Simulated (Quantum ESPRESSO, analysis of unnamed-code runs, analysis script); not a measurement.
Computed results, one entry a study.

### V_F in CdF2 (Fm-3m): levels and formation energies (Quantum ESPRESSO)

The cell holds 47 atoms: 16 Cd and 31 F. Its edges and angles: a = 9.326 Å, b = 9.326 Å, c = 9.326 Å, α = 109.5°, β = 109.5°, γ = 109.5°. It derives from CdF2 (space group Fm-3m). Nearest the centre at fractional (0.500, 0.750, 0.500): Cd12 at 2.37 Å, Cd7 at 2.37 Å, Cd16 at 2.37 Å, Cd9 at 2.38 Å, F42 at 2.60 Å, F44 at 2.60 Å, F39 at 2.61 Å, F47 at 2.62 Å.

| Property | Result |
| --- | --- |
| method | Quantum ESPRESSO plane-wave DFT, PBEsol, GBRV 1.5 PBEsol potentials; relaxation of all atoms of a defect supercell (and 2 further levels or steps) |
| program | Quantum ESPRESSO 7.5 and analysis script |
| settings of one run | k points one point (1/4, 1/4, 1/4), cutoff 544.228 eV, 209 bands, potential files F: f_pbesol_v1.4.uspp.F.UPF, Cd: cd_pbesol_v1.uspp.F.UPF, valence F: 7.0, Cd: 12.0 e, potential kinds F: us, Cd: us, pp set GBRV 1.5 PBEsol, ecut scale 0.9, cell from relaxed with Quantum ESPRESSO at this level in an earlier run |
| cost | 3 runs, 15 min in all on 4 MPI ranks of Arm Neoverse V1, shared host (the runs of this entry) |
| notes | The program’s warnings: SCF correction compared to forces is large, negative rho and the system is metallic, specify occupations. Of the steps between neighbouring charges, (+1/0) (4.03 eV) and (0/−1) (3.87 eV) lie outside the gap. Where such a step puts a carrier into a host band, it costs more at these k-points than at the band edge (no band-filling term is applied), and its value means little; where the carrier stays bound, the too small gap or a large relaxation puts the step outside. Limits: one k-point off the zone centre stands for the whole zone; PBEsol makes the gap too small and tends to spread out bound carriers; spin–orbit coupling, which can matter with heavy atoms, is left out. |
| gap of the host | 2.90 eV |
| formation energy at charge plus 1, Fermi level at the valence top, the exchanged atoms from their elements | 0.62 eV |

With Quantum ESPRESSO, V_F has no stable level inside the gap between charges −1 and +1 (the lowest state changes at (+1/−1) 3.95 eV), in a gap of 2.90 eV. The largest correction, 0.335 eV at charge −1, is 0.290 eV from the point charge and 0.044 eV from the shift.

[Hosts, paths, dates, database ids (printed as entryN), source tags and the programs' standing remarks are cut or masked in the printed files.]
